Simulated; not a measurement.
System: EuAs2Pd2, space group Cm.

```yaml
crystal:
  lattice:
    - [5.53055, -2.19981, 0.00000]
    - [5.53055, 2.19981, 0.00000]
    - [-3.28181, 0.00000, 8.26543]
  atoms:
    - { symbol: Eu, position: [0.99973, 0.99973, 0.49560] }
    - { symbol: Eu, position: [0.99973, 0.99973, 0.99560] }
    - { symbol: As, position: [0.37721, 0.37721, 0.18637] }
    - { symbol: As, position: [0.37721, 0.37721, 0.68637] }
    - { symbol: As, position: [0.62655, 0.62655, 0.31350] }
    - { symbol: As, position: [0.62655, 0.62655, 0.81350] }
    - { symbol: Pd, position: [0.74960, 0.74960, 0.12286] }
    - { symbol: Pd, position: [0.74960, 0.74960, 0.62286] }
    - { symbol: Pd, position: [0.25184, 0.25184, 0.37618] }
    - { symbol: Pd, position: [0.25184, 0.25184, 0.87618] }
```

Computed with an electronic-structure code: PBEsol with U = 6 eV on Eu f; plane-wave spin-polarised DFT, collinear, default PAW files, self-consistent single point. Run with cutoff 420 eV, 10×10×5 k-mesh, Fermi-Dirac occupations, smearing width 0.1 eV, search for lower states off, initial order antiferro q=(0,0,1/2) +-, supercell matrix ([1, 0, 0], [0, 1, 0], [0, 0, 2]), start orbitals atoms, PAW set soft 2, starting moments 7 -7 0 0 0 0 0 0 0 0 μB. Functional: PBEsol with U = 6 eV on Eu f. The cell is a computed entry of a database, at its computed volume; whether it is the phase that this substance takes at low temperature was not checked, so the results belong to this structure alone. The program's own search for lower states was off in the run that this rests on. The 4f shell is half filled, so it carries no orbital moment to first order.

**Question.** What does the calculation give for the site moment?

By Hund's rule a half-filled 4f shell holds seven parallel spins, so Eu carries about 7 μB. Opposed moments of equal size cancel, so the cell has no net moment. Symmetry leaves 5 kinds of site among the 10 atoms, and equivalent atoms carry values of equal size. Of the site moment by atom, the largest in size is 6.93 μB, on Eu1.

Site moment by atom:

```tsv
atom	site moment (μB)
Eu1	6.93
Eu2	-6.93
As3	0.00
As4	0.00
As5	0.00
As6	0.00
Pd7	0.01
Pd8	-0.01
Pd9	-0.01
Pd10	0.01
```

Cost of the run (SCF, PBEsol+U, spin-polarised, EuAs2Pd2, 10 atoms, k-mesh 10×10×5, cutoff 420 eV): 2 min of wall time on 4 threads of Arm Neoverse V2, shared host.

[Logs and program files are shortened in this print: banners, set-up blocks, solver, clock and traceback lines can be left out without a mark of their own.]

[Logs are printed without paths, hosts, clocks, repeated set-up lines and the standing remarks that a program may print on its own settings, such as how far it seeks lower states.]

[Hosts, paths, dates, database ids (printed as entryN), source tags and the programs' standing remarks are cut or masked in the printed files.]

[Where a cell is said to come from a database of computed structures, the database is the Materials Project.]
